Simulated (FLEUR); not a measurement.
**Magnetic state of MnAu2 from several starts**

Does MnAu2 prefer parallel or opposed moments?

Main program and level: FLEUR MaX-R8.1; PBE; all-electron FLAPW, Dirac cores, scalar-relativistic bands.

This is a report of a sequence of runs, with most program output left out.

## 1. The starting structure

It takes space group I4/mmm (No. 139, tetragonal). Conventional cell: a = 3.388 Å, b = 3.388 Å, c = 8.755 Å, α = 90.00°, β = 90.00°, γ = 90.00°. Mn has 10 Au at 2.78 to 2.97 Å nearest. Nearest to Au lie 5 Mn at 2.78 to 2.97 Å and 5 Au at 2.81 to 2.86 Å. Farther neighbours are not listed.

Structure file:

```cif
data_structure
_symmetry_space_group_name_H-M 'P 1'
_symmetry_Int_Tables_number 1
_cell_length_a 4.9904
_cell_length_b 4.9904
_cell_length_c 4.9904
_cell_angle_alpha 140.310
_cell_angle_beta 140.310
_cell_angle_gamma 57.383
_cell_volume 50.26
loop_
_atom_site_label
_atom_site_type_symbol
_atom_site_fract_x
_atom_site_fract_y
_atom_site_fract_z
_atom_site_occupancy
Mn1 Mn 0.00000 0.00000 0.00000 1
Au2 Au 0.66033 0.66033 0.00000 1
Au3 Au 0.33967 0.33967 0.00000 1
```

The cell comes from a database of computed structures and need not be the stable phase.

## 2. Run 1 (ferro +)

The parallel start comes first: it shows whether parallel moments hold.

inpgen writes inp.xml from crystal.txt; cutoffs, mixing, functional, smearing and local orbitals are then set in the file. The k list default-1 (kpts.xml, not shown) is a Γ-centred 12×12×12 mesh; where the ranks do not divide the number of points, some are split in two of half the weight.

Contents of inp.xml:

```
<?xml version="1.0" encoding="UTF-8" standalone="no"?>
<fleurInput fleurInputVersion="0.39">
   <comment>
      MnAu2
   </comment>
   <calculationSetup>
      <cutoffs Kmax="3.6" Gmax="10.8" GmaxXC="10.8" numbands="0"/>
      <scfLoop itmax="90" minDistance="0.00002" maxIterBroyd="15" imix="Anderson" alpha="0.05" precondParam="0.0" spinf="2.0" sdNocoIR="T"/>
      <coreElectrons ctail="T" frcor="F" kcrel="0" coretail_lmax="0"/>
      <xcFunctional name="pbe" relativisticCorrections="F"/>
      <magnetism jspins="2"/>
      <soc l_soc="F" theta="0.0" phi="0.0" spav="F"/>
      <expertModes spex="0" secvar="F"/>
      <geometryOptimization l_f="F" forcealpha="1.0" forcemix="BFGS" epsdisp="0.00001" epsforce="0.00001"/>
      <ldaU l_linMix="F" mixParam="0.05" spinf="1.0"/>
   </calculationSetup>
   <cell>
      <bzIntegration valenceElectrons="49.0" mode="hist" fermiSmearingEnergy="0.00183747">
         <kPointListSelection listName="default-1"/>
         <xi:include xmlns:xi="http://www.w3.org/2001/XInclude" href="kpts.xml"> </xi:include>
      </bzIntegration>
      <xi:include xmlns:xi="http://www.w3.org/2001/XInclude" href="sym.xml"> </xi:include>
      <bulkLattice scale="1.0">
         <bravaisMatrix>
            <row-1>   -3.2014188885534507     3.2014188885534507     8.2725733617102826</row-1>
            <row-2>    3.2014188885534507    -3.2014188885534507     8.2725733617102826</row-2>
            <row-3>    3.2014188885534507     3.2014188885534507    -8.2725733617102826</row-3>
         </bravaisMatrix>
      </bulkLattice>
   </cell>
   <atomSpecies>
      <species name="Manganese 3.501" element="Mn" atomicNumber="25">
         <mtSphere radius="2.56" gridPoints="847" logIncrement="0.014"/>
         <atomicCutoffs lmax="10" lnonsphr="8"/>
         <electronConfig flipSpins="F">
            <coreConfig>(1s1/2) (2s1/2) (2p1/2) (2p3/2)</coreConfig>
            <valenceConfig>(3s1/2) (3p1/2) (3p3/2) (4s1/2) (3d3/2) (3d5/2)</valenceConfig>
            <stateOccupation state="(3d3/2)" spinUp="1.2505" spinDown="0.7495"/>
            <stateOccupation state="(3d5/2)" spinUp="3.0" spinDown="0.0"/>
         </electronConfig>
         <energyParameters s="4" p="4" d="3" f="4"/>
         <lo type="SCLO" l="0" n="3" eDeriv="0"/>
         <lo type="SCLO" l="1" n="3" eDeriv="0"/>
      </species>
      <species name="Gold (Au)" element="Au" atomicNumber="79">
         <mtSphere radius="2.56" gridPoints="847" logIncrement="0.016"/>
         <atomicCutoffs lmax="10" lnonsphr="8"/>
         <electronConfig flipSpins="F">
            <coreConfig>(1s1/2) (2s1/2) (2p1/2) (2p3/2) (3s1/2) (3p1/2) (3p3/2) (4s1/2) (3d3/2) (3d5/2) (4p1/2) (4p3/2) (5s1/2) (4d3/2) (4d5/2) (4f5/2) (4f7/2)</coreConfig>
            <valenceConfig>(5p1/2) (5p3/2) (6s1/2) (5d3/2) (5d5/2)</valenceConfig>
            <stateOccupation state="(6s1/2)" spinUp="0.500000" spinDown="0.500000"/>
         </electronConfig>
         <energyParameters s="6" p="6" d="5" f="5"/>
         <lo type="SCLO" l="1" n="5" eDeriv="0"/>
      </species>
   </atomSpecies>
   <atomGroups>
      <atomGroup species="Manganese 3.501">
         <relPos label="                   1">.0000000000 .0000000000 .0000000000</relPos>
         <force calculate="T" relaxXYZ="TTT"/>
      </atomGroup>
      <atomGroup species="Gold (Au)">
         <relPos label="                   2">-.3396722200 -.3396722200 .0000000000</relPos>
         <relPos label="                   3">.3396722200 .3396722200 .0000000000</relPos>
         <force calculate="T" relaxXYZ="TTT"/>
      </atomGroup>
   </atomGroups>
   <output dos="F" band="F" slice="F">
      <bandDOS minEnergy="-.5*Htr" maxEnergy="0.5*Htr" sigma="0.015" storeEVData="T"/>
      <plotting iplot="0" polar="F">
         <plot TwoD="T" vec1="  1.0  0.0  0.0" vec2="  0.0  1.0  0.0" vec3="  0.0  0.0  1.0" zero="  0.0  0.0  0.0" file="plot"/>
      </plotting>
      <moessbauerParams electricFieldGradient="F" isomerShift="F" coreHyperfine="F" valenceHyperfine="F"/>
   </output>
</fleurInput>
```

Contents of crystal.txt:

```
MnAu2
&input film=F cartesian=F /
-1.69411791840  1.69411791840  4.37765729860
1.69411791840  -1.69411791840  4.37765729860
1.69411791840  1.69411791840  -4.37765729860
1.8897261246
1.0 1.0 1.0

3
25 0.00000000000  0.00000000000  0.00000000000 : 3.501
79 0.66032778000  0.66032778000  0.00000000000
79 0.33967222000  0.33967222000  0.00000000000

&kpt div1=12 div2=12 div3=12 gamma=T /
```

The run is started by

```console
$ OMP_NUM_THREADS=1 inpgen -f crystal.txt > inpgen.log  # inp.xml is then edited as shown
$ OMP_NUM_THREADS=1 mpirun -n 4 fleur_MPI > fleur.log
```

It took 3.1 min on 4 MPI ranks of Intel Xeon Platinum 8375C at 2.90GHz (Ice Lake), shared host; peak memory 0.33 GiB; 12 min of CPU time.

Spin moment in the muffin-tin sphere by atom:

| atom | spin moment in the muffin-tin sphere (μB) |
| --- | --- |
| Mn1 | 3.95 |
| Au2 | 0.04 |
| Au3 | 0.04 |

This step gave:

```yaml
free_energy: -1068169.7721 eV
program_s_band_gap_on_this_mesh_in_a_metal_only_a_level_spacing: 0.002892 eV
magnetization: 4.027 μB
final_state: ferromagnetic
```

After 23 cycles the largest moment stands at 3.95 μB.

## 3. Order 2, typed as antiferro q=(1/2,1/2,1/2) +-

An opposed order shows whether neighbours prefer unlike signs.

The cell is doubled to 6 atoms to hold this order. The mesh is halved along the doubled vector, so that both cells sample the same points. The k list default-1 (kpts.xml, not shown) is a Γ-centred 6×12×12 mesh.

inp.xml: that of step 2 with these lines changed.

```diff
@@ -17,3 +17,3 @@
    <cell>
-      <bzIntegration valenceElectrons="49.0" mode="hist" fermiSmearingEnergy="0.00183747">
+      <bzIntegration valenceElectrons="98.0" mode="hist" fermiSmearingEnergy="0.00183747">
          <kPointListSelection listName="default-1"/>
@@ -24,5 +24,5 @@
          <bravaisMatrix>
-            <row-1>   -3.2014188885534507     3.2014188885534507     8.2725733617102826</row-1>
-            <row-2>    3.2014188885534507    -3.2014188885534507     8.2725733617102826</row-2>
-            <row-3>    3.2014188885534507     3.2014188885534507    -8.2725733617102826</row-3>
+            <row-1>   -6.4028377771069014     6.4028377771069014    16.5451467234205651</row-1>
+            <row-2>    0.0000000000000000     0.0000000000000000    16.5451467234205651</row-2>
+            <row-3>    0.0000000000000000     6.4028377771069014     0.0000000000000000</row-3>
          </bravaisMatrix>
@@ -39,2 +39,15 @@
             <stateOccupation state="(3d5/2)" spinUp="3.0" spinDown="0.0"/>
+         </electronConfig>
+         <energyParameters s="4" p="4" d="3" f="4"/>
+         <lo type="SCLO" l="0" n="3" eDeriv="0"/>
+         <lo type="SCLO" l="1" n="3" eDeriv="0"/>
+      </species>
+      <species name="Manganese -3.501" element="Mn" atomicNumber="25">
+         <mtSphere radius="2.56" gridPoints="847" logIncrement="0.014"/>
+         <atomicCutoffs lmax="10" lnonsphr="8"/>
+         <electronConfig flipSpins="F">
+            <coreConfig>(1s1/2) (2s1/2) (2p1/2) (2p3/2)</coreConfig>
+            <valenceConfig>(3s1/2) (3p1/2) (3p3/2) (4s1/2) (3d3/2) (3d5/2)</valenceConfig>
+            <stateOccupation state="(3d3/2)" spinUp="0.7495" spinDown="1.2505"/>
+            <stateOccupation state="(3d5/2)" spinUp="0.0" spinDown="3.0"/>
          </electronConfig>
@@ -61,5 +74,14 @@
       </atomGroup>
+      <atomGroup species="Manganese -3.501">
+         <relPos label="                   2">1.000/2.000 .0000000000 .0000000000</relPos>
+         <force calculate="T" relaxXYZ="TTT"/>
+      </atomGroup>
       <atomGroup species="Gold (Au)">
-         <relPos label="                   2">-.3396722200 -.3396722200 .0000000000</relPos>
-         <relPos label="                   3">.3396722200 .3396722200 .0000000000</relPos>
+         <relPos label="                   3">.0000000000 -.3396722200 .0000000000</relPos>
+         <relPos label="                   5">.0000000000 .3396722200 .0000000000</relPos>
+         <force calculate="T" relaxXYZ="TTT"/>
+      </atomGroup>
+      <atomGroup species="Gold (Au)">
+         <relPos label="                   4">1.000/2.000 -.3396722200 .0000000000</relPos>
+         <relPos label="                   6">1.000/2.000 .3396722200 .0000000000</relPos>
          <force calculate="T" relaxXYZ="TTT"/>
```

Contents of crystal.txt:

```
MnAu2
&input film=F cartesian=F /
-3.38823583680  3.38823583680  8.75531459720
0.00000000000  0.00000000000  8.75531459720
0.00000000000  3.38823583680  0.00000000000
1.8897261246
1.0 1.0 1.0

6
25 0.00000000000  0.00000000000  0.00000000000 : 3.501
25 0.50000000000  0.00000000000  0.00000000000 : -3.501
79 0.00000000000  0.66032778000  0.00000000000
79 0.50000000000  0.66032778000  0.00000000000
79 0.00000000000  0.33967222000  0.00000000000
79 0.50000000000  0.33967222000  0.00000000000

&kpt div1=6 div2=12 div3=12 gamma=T /
```

The job ended after 20 min (4 MPI ranks; peak memory 0.78 GiB; 79 min of CPU time).

Spin moment in the muffin-tin sphere by atom:

| atom | spin moment in the muffin-tin sphere (μB) |
| --- | --- |
| Mn1 | 4.04 |
| Mn2 | -4.04 |
| Au3 | -0.05 |
| Au4 | 0.05 |
| Au5 | -0.05 |
| Au6 | 0.05 |

Read from the output:

```
free energy   : -2136339.3720 eV
magnetization : 0 μB
final state   : antiferromagnetic
```

It lies 86.1 meV a seeded atom over the first start, and its largest moment is 4.04 μB against 3.95 μB.

## 4. Order 3, typed as antiferro q=(0,1/2,0) +-

Reversing part of the moments tests the sign of the couplings between them.

This order needs a doubled cell of 6 atoms. The mesh is halved along the doubled vector, so that both cells sample the same points. The k list default-1 (kpts.xml, not shown) is a Γ-centred 12×6×12 mesh.

inp.xml: that of step 3 with these lines changed.

```diff
@@ -24,5 +24,5 @@
          <bravaisMatrix>
-            <row-1>   -6.4028377771069014     6.4028377771069014    16.5451467234205651</row-1>
-            <row-2>    0.0000000000000000     0.0000000000000000    16.5451467234205651</row-2>
-            <row-3>    0.0000000000000000     6.4028377771069014     0.0000000000000000</row-3>
+            <row-1>   -3.2014188885534507     3.2014188885534507     8.2725733617102826</row-1>
+            <row-2>    6.4028377771069014    -6.4028377771069014    16.5451467234205651</row-2>
+            <row-3>    3.2014188885534507     3.2014188885534507    -8.2725733617102826</row-3>
          </bravaisMatrix>
@@ -75,3 +75,3 @@
       <atomGroup species="Manganese -3.501">
-         <relPos label="                   2">1.000/2.000 .0000000000 .0000000000</relPos>
+         <relPos label="                   2">.0000000000 1.000/2.000 .0000000000</relPos>
          <force calculate="T" relaxXYZ="TTT"/>
@@ -79,4 +79,4 @@
       <atomGroup species="Gold (Au)">
-         <relPos label="                   3">.0000000000 -.3396722200 .0000000000</relPos>
-         <relPos label="                   5">.0000000000 .3396722200 .0000000000</relPos>
+         <relPos label="                   3">-.3396722200 .3301638900 .0000000000</relPos>
+         <relPos label="                   6">.3396722200 -.3301638900 .0000000000</relPos>
          <force calculate="T" relaxXYZ="TTT"/>
@@ -84,4 +84,4 @@
       <atomGroup species="Gold (Au)">
-         <relPos label="                   4">1.000/2.000 -.3396722200 .0000000000</relPos>
-         <relPos label="                   6">1.000/2.000 .3396722200 .0000000000</relPos>
+         <relPos label="                   4">-.3396722200 -.1698361100 .0000000000</relPos>
+         <relPos label="                   5">.3396722200 .1698361100 .0000000000</relPos>
          <force calculate="T" relaxXYZ="TTT"/>
```

Contents of crystal.txt:

```
MnAu2
&input film=F cartesian=F /
-1.69411791840  1.69411791840  4.37765729860
3.38823583680  -3.38823583680  8.75531459720
1.69411791840  1.69411791840  -4.37765729860
1.8897261246
1.0 1.0 1.0

6
25 0.00000000000  0.00000000000  0.00000000000 : 3.501
25 0.00000000000  0.50000000000  0.00000000000 : -3.501
79 0.66032778000  0.33016389000  0.00000000000
79 0.66032778000  0.83016389000  0.00000000000
79 0.33967222000  0.16983611000  0.00000000000
79 0.33967222000  0.66983611000  0.00000000000

&kpt div1=12 div2=6 div3=12 gamma=T /
```

Wall time 35 min (4 MPI ranks); peak memory 1.2 GiB.

The run was cut off at its time limit.

After 19 cycles the density distance stands at 3.3e-4 me/bohr³, still falling.

## 5. Start 4: antiferro q=(0,0,1/2) +-

The cell is doubled to 6 atoms to hold this order. The mesh is halved along the doubled vector, so that both cells sample the same points. The k list default-1 (kpts.xml, not shown) is a Γ-centred 12×12×6 mesh.

inp.xml: that of step 4 with these lines changed.

```diff
@@ -25,4 +25,4 @@
             <row-1>   -3.2014188885534507     3.2014188885534507     8.2725733617102826</row-1>
-            <row-2>    6.4028377771069014    -6.4028377771069014    16.5451467234205651</row-2>
-            <row-3>    3.2014188885534507     3.2014188885534507    -8.2725733617102826</row-3>
+            <row-2>    3.2014188885534507    -3.2014188885534507     8.2725733617102826</row-2>
+            <row-3>    6.4028377771069014     6.4028377771069014   -16.5451467234205651</row-3>
          </bravaisMatrix>
@@ -75,3 +75,3 @@
       <atomGroup species="Manganese -3.501">
-         <relPos label="                   2">.0000000000 1.000/2.000 .0000000000</relPos>
+         <relPos label="                   2">.0000000000 .0000000000 1.000/2.000</relPos>
          <force calculate="T" relaxXYZ="TTT"/>
@@ -79,4 +79,4 @@
       <atomGroup species="Gold (Au)">
-         <relPos label="                   3">-.3396722200 .3301638900 .0000000000</relPos>
-         <relPos label="                   6">.3396722200 -.3301638900 .0000000000</relPos>
+         <relPos label="                   3">-.3396722200 -.3396722200 .0000000000</relPos>
+         <relPos label="                   5">.3396722200 .3396722200 .0000000000</relPos>
          <force calculate="T" relaxXYZ="TTT"/>
@@ -84,4 +84,4 @@
       <atomGroup species="Gold (Au)">
-         <relPos label="                   4">-.3396722200 -.1698361100 .0000000000</relPos>
-         <relPos label="                   5">.3396722200 .1698361100 .0000000000</relPos>
+         <relPos label="                   4">-.3396722200 -.3396722200 1.000/2.000</relPos>
+         <relPos label="                   6">.3396722200 .3396722200 1.000/2.000</relPos>
          <force calculate="T" relaxXYZ="TTT"/>
```

Contents of crystal.txt:

```
MnAu2
&input film=F cartesian=F /
-1.69411791840  1.69411791840  4.37765729860
1.69411791840  -1.69411791840  4.37765729860
3.38823583680  3.38823583680  -8.75531459720
1.8897261246
1.0 1.0 1.0

6
25 0.00000000000  0.00000000000  0.00000000000 : 3.501
25 0.00000000000  0.00000000000  0.50000000000 : -3.501
79 0.66032778000  0.66032778000  0.00000000000
79 0.66032778000  0.66032778000  0.50000000000
79 0.33967222000  0.33967222000  0.00000000000
79 0.33967222000  0.33967222000  0.50000000000

&kpt div1=12 div2=12 div3=6 gamma=T /
```

Wall time 18 min (4 MPI ranks); peak memory 0.77 GiB; 73 min of CPU time.

Read from the output:

```yaml
free_energy: -2136339.2053 eV
program_s_band_gap_on_this_mesh_in_a_metal_only_a_level_spacing: 4.20e-9 eV
magnetization: 0 μB
final_state: antiferromagnetic
largest_moment: 4.024 μB
```

It lies 169 meV a seeded atom over the first start, and its largest moment is 4.02 μB against 3.95 μB.

[end of part 1 of 2]

[Logs and program files are shortened in this print: banners, set-up blocks, solver, clock and traceback lines can be left out without a mark of their own.]

[Logs are printed without paths, hosts, clocks, repeated set-up lines and the standing remarks that a program may print on its own settings, such as how far it seeks lower states.]

[Hosts, paths, dates, database ids (printed as entryN), source tags and the programs' standing remarks are cut or masked in the printed files.]

[Where a cell is said to come from a database of computed structures, the database is the Materials Project.]
